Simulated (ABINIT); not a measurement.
## GaN (P6_3mc): G0W0 with ABINIT, start to end

How does a plane-wave GW calculation on GaN (P6_3mc) run from the first input to the gap?

Calculated with ABINIT 10.8.3; PBE and many-body steps on it, plane waves.

Most raw output is cut from this account.

The database entry behind the starting cell differs from later determinations by our own check (about 0.3 % short, ideal inner coordinate), so it need not match the best structure at ambient conditions.

## (1) The starting structure

Symmetry: P6_3mc, No. 186, hexagonal system. The conventional cell has a = 3.180 Å, b = 3.180 Å, c = 5.166 Å, α = 90.00°, β = 90.00°, γ = 120.00°. Nearest to Ga lie 4 N at 1.94 to 1.95 Å. Nearest to N lie 4 Ga at 1.94 to 1.95 Å. Farther neighbours and most contacts between anions are not listed.

The cell and positions come from the Crystallography Open Database and are kept as given unless a step says otherwise.

## (2) Ground state

This step: ABINIT 10.8.3; DFT, PBE, plane waves, norm-conserving pseudopotentials.

The ground-state density comes first.

Contents of run.abi:

```
acell 3*1.0 Angstrom
rprim 
  3.179999999980 0.000000000005 0.000000000000
  -1.589999999994 2.753960784015 0.000000000000
  0.000000000000 0.000000000000 5.166000000000
ntypat 2
znucl 31 7
natom 4
typat 1 1 2 2
xred 
  0.333333333333 0.666666666667 0.000000000000
  0.666666666667 0.333333333333 0.500000000000
  0.333333333333 0.666666666667 0.375000000000
  0.666666666667 0.333333333333 0.875000000000
pp_dirpath "pseudos"
pseudos "Ga.upf, N.upf"
ecut 45
ngkpt 6 6 4
nshiftk 1
shiftk 0 0 0
kptopt 1
chksymbreak 0
nband 32
occopt 1
tolvrs 1e-10
nstep 60
prtwf 0
optforces 0
optstress 0
indata_prefix "in"
outdata_prefix "out"
tmpdata_prefix "tmp"
```

Started as:

```
$ OMP_NUM_THREADS=1 mpirun -n 8 abinit run.abi > log
```

Wall time 21 s (8 MPI ranks of Arm Neoverse V1, shared host); peak memory 0.71 GiB.

Numbers from this step:

| Quantity | Value |
| --- | --- |
| total energy | -14080.1621 eV |
| gap | 1.995 eV |
| k of the valence top | 0, 0, 0 |
| k of the conduction bottom | 0, 0, 0 |
| least direct gap | 1.995 eV |

The gap is direct, at Γ.

## (3) Bands along the symmetry lines

Levels along a band path, at the cheap level, show where the edges lie and whether the meshes to come will hold them.

Contents of run.abi:

```
acell 3*1.0 Angstrom
rprim 
  3.179999999980 0.000000000005 0.000000000000
  -1.589999999994 2.753960784015 0.000000000000
  0.000000000000 0.000000000000 5.166000000000
ntypat 2
znucl 31 7
natom 4
typat 1 1 2 2
xred 
  0.333333333333 0.666666666667 0.000000000000
  0.666666666667 0.333333333333 0.500000000000
  0.333333333333 0.666666666667 0.375000000000
  0.666666666667 0.333333333333 0.875000000000
pp_dirpath "pseudos"
pseudos "Ga.upf, N.upf"
ecut 45
iscf -2
irdden 1
kptopt 0
nkpt 75
kpt 
  0.00000000 0.00000000 0.00000000
  0.06250000 0.00000000 0.00000000
  0.12500000 0.00000000 0.00000000
  0.18750000 0.00000000 0.00000000
  0.25000000 0.00000000 0.00000000
  0.31250000 0.00000000 0.00000000
  0.37500000 0.00000000 0.00000000
  0.43750000 0.00000000 0.00000000
  0.50000000 0.00000000 0.00000000
  0.47916667 0.04166667 0.00000000
  0.45833333 0.08333333 0.00000000
  0.43750000 0.12500000 0.00000000
  0.41666666 0.16666666 0.00000000
  0.39583333 0.20833333 0.00000000
  0.37500000 0.25000000 0.00000000
  0.35416666 0.29166666 0.00000000
  0.33333333 0.33333333 0.00000000
  0.29166666 0.29166666 0.00000000
  0.25000000 0.25000000 0.00000000
  0.20833333 0.20833333 0.00000000
  0.16666666 0.16666666 0.00000000
  0.12500000 0.12500000 0.00000000
  0.08333333 0.08333333 0.00000000
  0.04166667 0.04166667 0.00000000
  0.00000000 0.00000000 0.00000000
  0.00000000 0.00000000 0.06250000
  0.00000000 0.00000000 0.12500000
  0.00000000 0.00000000 0.18750000
  0.00000000 0.00000000 0.25000000
  0.00000000 0.00000000 0.31250000
  0.00000000 0.00000000 0.37500000
  0.00000000 0.00000000 0.43750000
  0.00000000 0.00000000 0.50000000
  0.06250000 0.00000000 0.50000000
  0.12500000 0.00000000 0.50000000
  0.18750000 0.00000000 0.50000000
  0.25000000 0.00000000 0.50000000
  0.31250000 0.00000000 0.50000000
  0.37500000 0.00000000 0.50000000
  0.43750000 0.00000000 0.50000000
  0.50000000 0.00000000 0.50000000
  0.47916667 0.04166667 0.50000000
  0.45833333 0.08333333 0.50000000
  0.43750000 0.12500000 0.50000000
  0.41666666 0.16666666 0.50000000
  0.39583333 0.20833333 0.50000000
  0.37500000 0.25000000 0.50000000
  0.35416666 0.29166666 0.50000000
  0.33333333 0.33333333 0.50000000
  0.29166666 0.29166666 0.50000000
  0.25000000 0.25000000 0.50000000
  0.20833333 0.20833333 0.50000000
  0.16666666 0.16666666 0.50000000
  0.12500000 0.12500000 0.50000000
  0.08333333 0.08333333 0.50000000
  0.04166667 0.04166667 0.50000000
  0.00000000 0.00000000 0.50000000
  0.50000000 0.00000000 0.50000000
  0.50000000 0.00000000 0.43750000
  0.50000000 0.00000000 0.37500000
  0.50000000 0.00000000 0.31250000
  0.50000000 0.00000000 0.25000000
  0.50000000 0.00000000 0.18750000
  0.50000000 0.00000000 0.12500000
  0.50000000 0.00000000 0.06250000
  0.50000000 -0.00000000 0.00000000
  0.33333333 0.33333333 0.50000000
  0.33333333 0.33333333 0.43750000
  0.33333333 0.33333333 0.37500000
  0.33333333 0.33333333 0.31250000
  0.33333333 0.33333333 0.25000000
  0.33333333 0.33333333 0.18750000
  0.33333333 0.33333333 0.12500000
  0.33333333 0.33333333 0.06250000
  0.33333333 0.33333333 0.00000000
istwfk *1
nband 33
nbdbuf 2
tolwfr 1e-08
nstep 40
prtwf 0
prtvol 0
indata_prefix "in"
outdata_prefix "out"
tmpdata_prefix "tmp"
```

The job ended after 30 s (8 MPI ranks; peak memory 0.67 GiB; 4 min of CPU time).

This step gave:

- gap: 1.995 eV
- k of the valence top: 0, 0, 0
- k of the conduction bottom: 0, 0, 0
- least direct gap: 1.995 eV

The gap is 1.995 eV, as in the run before at this level.

The electronic bands at the labelled points (eV, zero at the top of the highest filled band):

```csv
point,band 23,band 24,band 25,band 26,band 27,band 28,band 29,band 30
Γ,-1.06,-0.06,0.00,0.00,1.99,4.33,9.26,9.97
halfway,-2.86,-2.01,-0.74,-0.49,4.36,6.00,7.42,8.58
M,-4.27,-2.77,-2.26,-0.99,5.11,5.63,6.09,8.68
halfway,-4.28,-3.57,-2.41,-1.88,5.63,6.67,6.69,8.52
K,-5.33,-3.03,-3.03,-2.71,5.16,7.89,7.89,8.44
halfway,-3.68,-2.41,-1.02,-0.93,5.00,6.93,7.32,7.71
Γ,-1.06,-0.06,0.00,0.00,1.99,4.33,9.26,9.97
halfway,-0.91,-0.91,-0.16,-0.16,3.18,4.43,8.87,9.67
A,-0.54,-0.54,-0.54,-0.54,4.31,4.31,8.57,8.57
halfway,-2.09,-2.09,-1.30,-1.30,5.29,5.29,7.72,7.72
L,-1.95,-1.95,-1.92,-1.92,4.45,4.45,7.87,7.87
halfway,-3.22,-3.22,-1.61,-1.61,5.42,5.42,8.19,8.19
H,-4.22,-4.22,-1.50,-1.50,6.52,6.52,7.35,7.35
halfway,-2.14,-2.14,-1.82,-1.82,5.72,5.72,7.73,7.73
A,-0.54,-0.54,-0.54,-0.54,4.31,4.31,8.57,8.57
jump to L,-1.95,-1.95,-1.92,-1.92,4.45,4.45,7.87,7.87
halfway,-3.33,-2.55,-1.72,-1.29,4.36,5.14,7.63,7.92
M,-4.27,-2.77,-2.26,-0.99,5.11,5.63,6.09,8.68
jump to H,-4.22,-4.22,-1.50,-1.50,6.52,6.52,7.35,7.35
halfway,-5.03,-3.22,-2.22,-2.22,5.92,7.28,7.28,8.23
K,-5.33,-3.03,-3.03,-2.71,5.16,7.89,7.89,8.44
```

## (4) Empty states on the mesh, 3×3×2 mesh, 66 bands

The sums over transitions need many empty states on a uniform mesh; this step solves for them.

Contents of run.abi:

```
acell 3*1.0 Angstrom
rprim 
  3.179999999980 0.000000000005 0.000000000000
  -1.589999999994 2.753960784015 0.000000000000
  0.000000000000 0.000000000000 5.166000000000
ntypat 2
znucl 31 7
natom 4
typat 1 1 2 2
xred 
  0.333333333333 0.666666666667 0.000000000000
  0.666666666667 0.333333333333 0.500000000000
  0.333333333333 0.666666666667 0.375000000000
  0.666666666667 0.333333333333 0.875000000000
pp_dirpath "pseudos"
pseudos "Ga.upf, N.upf"
ecut 45
ngkpt 3 3 2
nshiftk 1
shiftk 0 0 0
kptopt 1
chksymbreak 0
iscf -2
irdden 1
istwfk *1
nband 66
nbdbuf 6
tolwfr 1e-09
nstep 60
prtvol 0
indata_prefix "in"
outdata_prefix "out"
tmpdata_prefix "tmp"
```

The job ended after 9 s (8 MPI ranks; peak memory 0.53 GiB).

This step gave:

```
gap                                                           : 1.995 eV
k of the valence top                                          : 0, 0, 0
k of the conduction bottom                                    : 0, 0, 0
least direct gap                                              : 1.995 eV
k points computed                                             : 6
lowest point of the top converged band, above the valence top : 39.26 eV
```

On this mesh the gap is 1.995 eV.

## (5) Screening, 3×3×2 mesh, 60 bands, screening to 108.8 eV

The RPA dielectric matrix is built and inverted for each q.

This step: RPA screening on PBE, plane waves, norm-conserving pseudopotentials.

run.abi: that of step 4 with these lines changed.

```diff
@@ -22,10 +22,11 @@
 chksymbreak 0
-iscf -2
-irdden 1
 istwfk *1
-nband 66
-nbdbuf 6
-tolwfr 1e-09
-nstep 60
-prtvol 0
+occopt 1
+irdwfk 1
+optdriver 3
+nband 60
+ecuteps 4
+inclvkb 2
+awtr 1
+symchi 1
 indata_prefix "in"
```

Elapsed: 6.9 s, on 8 MPI ranks; peak memory 1.2 GiB.

Numbers from this step:

```yaml
eps_infinity_with_local_fields_on_this_mesh_along_the_program_s_q_direction: 9.464
the_same_without_local_fields: 10.13
plasma_frequency: 39.81 eV
plane_waves_in_the_screening_matrix: 111
```

Local fields lower ε∞ by 7 %. On a Γ-centred mesh this coarse the value itself is usually too large, while a short band sum pulls it down.

## (6) Self-energy, 3×3×2 mesh, 60 bands, screening to 108.8 eV

The self-energy is evaluated for the states that the input lists, and the levels follow from it, in one-shot runs by the linearised quasiparticle equation.

This step: G0W0 on PBE, plane waves, norm-conserving pseudopotentials.

run.abi: that of step 5 with these lines changed.

```diff
@@ -25,8 +25,15 @@
 irdwfk 1
-optdriver 3
+optdriver 4
 nband 60
+gwcalctyp 0
+ecutsigx 45
+symsigma 1
+nkptgw 1
+kptgw 
+  0.0000000000 0.0000000000 0.0000000000
+bdgw 
+  25 28
 ecuteps 4
-inclvkb 2
-awtr 1
-symchi 1
+irdscr 1
+ppmodel 1
 indata_prefix "in"
```

Elapsed: 2.9 s, on 8 MPI ranks; peak memory 0.12 GiB.

This step gave:

| Property | Result |
| --- | --- |
| G0W0 gap on the points computed | 2.719 eV |
| starting gap on the mesh | 1.995 eV |
| k of the valence top | 0, 0, 0 |
| k of the conduction bottom | 0, 0, 0 |
| Z at the valence top | 0.797 |
| Z at the conduction bottom | 0.822 |
| least direct G0W0 gap on the computed points | 2.719 eV |

The gap on the mesh goes from 1.99 eV to 2.72 eV, a correction of +0.72 eV.

Limits: finite bands, cutoff and mesh; no spin-orbit coupling; coarse k mesh. v1 is the top filled band, c1 the lowest empty one. The levels before and after the correction (eV, zero at the valence-band top of each column):

```csv
,conduction bottom,valence top
Kohn-Sham,1.99,0.00
G0W0,2.72,0.00
```

```csv
,level,energy (eV)
Kohn-Sham,Γ v2-v1,0.000
Kohn-Sham,Γ c1,1.995
Kohn-Sham,Γ c2,4.329
G0W0,Γ v2-v1,0.000
G0W0,Γ c1,2.719
G0W0,Γ c2,5.264
```

## (7) Where the time went

Times are wall times on 8 MPI ranks of Arm Neoverse V1, shared host, good to a factor of about two.

```csv
step,time,share,memory (GiB)
ground state,21 s,30 %,0.71
bands along the symmetry lines,30 s,43 %,0.67
empty states on the mesh,9 s,13 %,0.53
screening,6.9 s,10 %,1.2
self-energy,2.9 s,4 %,0.12
```

## (8) Summary of results

| Item | Value |
| --- | --- |
| PBE gap | 1.99 eV, direct |
| G0W0 gap on the mesh | 2.72 eV |
| GW settings | 3×3×2 mesh, 60 bands, screening to 108.8 eV, Godby-Needs plasmon pole |
| known limits | not at the basis limit; no spin-orbit coupling; coarse k mesh |

G0W0 moves the gap on the mesh from 1.99 eV to 2.72 eV (+0.72 eV), with Z of 0.80 and 0.82 at the edges. Local fields lower the RPA ε∞ on this mesh from 10.13 to 9.46; a Γ-centred mesh this coarse tends to raise both, most where the direct gap is narrow, while a short band sum lowers them. Only 1 of the mesh's irreducible points was corrected, so a valley elsewhere could overtake. Bands and cutoff are finite, so the gap is not at the basis limit. The miss can reach some tenths of an eV and take either sign; the mesh is an error of its own. In the G0W0 run levels were corrected at 1 k point alone, so a gap called «on the mesh» is the least over those, and an edge elsewhere would be missed. The 3×3×2 mesh is coarse for this cell, which bears on the long-range parts of exchange and screening. The many-body steps are scalar-relativistic: spin-orbit coupling is not in them.

[Paths, hosts, dates, memory and timing lines, banners, echoed tables and standing remarks are left out of the program output.]

[Logs are printed without paths, hosts, clocks, repeated set-up lines and the standing remarks that a program may print on its own settings, such as how far it seeks lower states.]

[Runs of the session that timed out or met a known fault of the program may be left out.]

[Hosts, paths, dates, database ids (printed as entryN), source tags and the programs' standing remarks are cut or masked in the printed files.]

[G0W0 gaps are taken among the corrected bands and points alone; a level outside them can change the order at an edge.]

[Where the unnamed code stands beside ABINIT at settings called matched, ABINIT's density can come from a denser mesh and the files from another edition; pairs whose starting gaps differed by over 0.03 eV were left out, so agreement reads better than it is.]
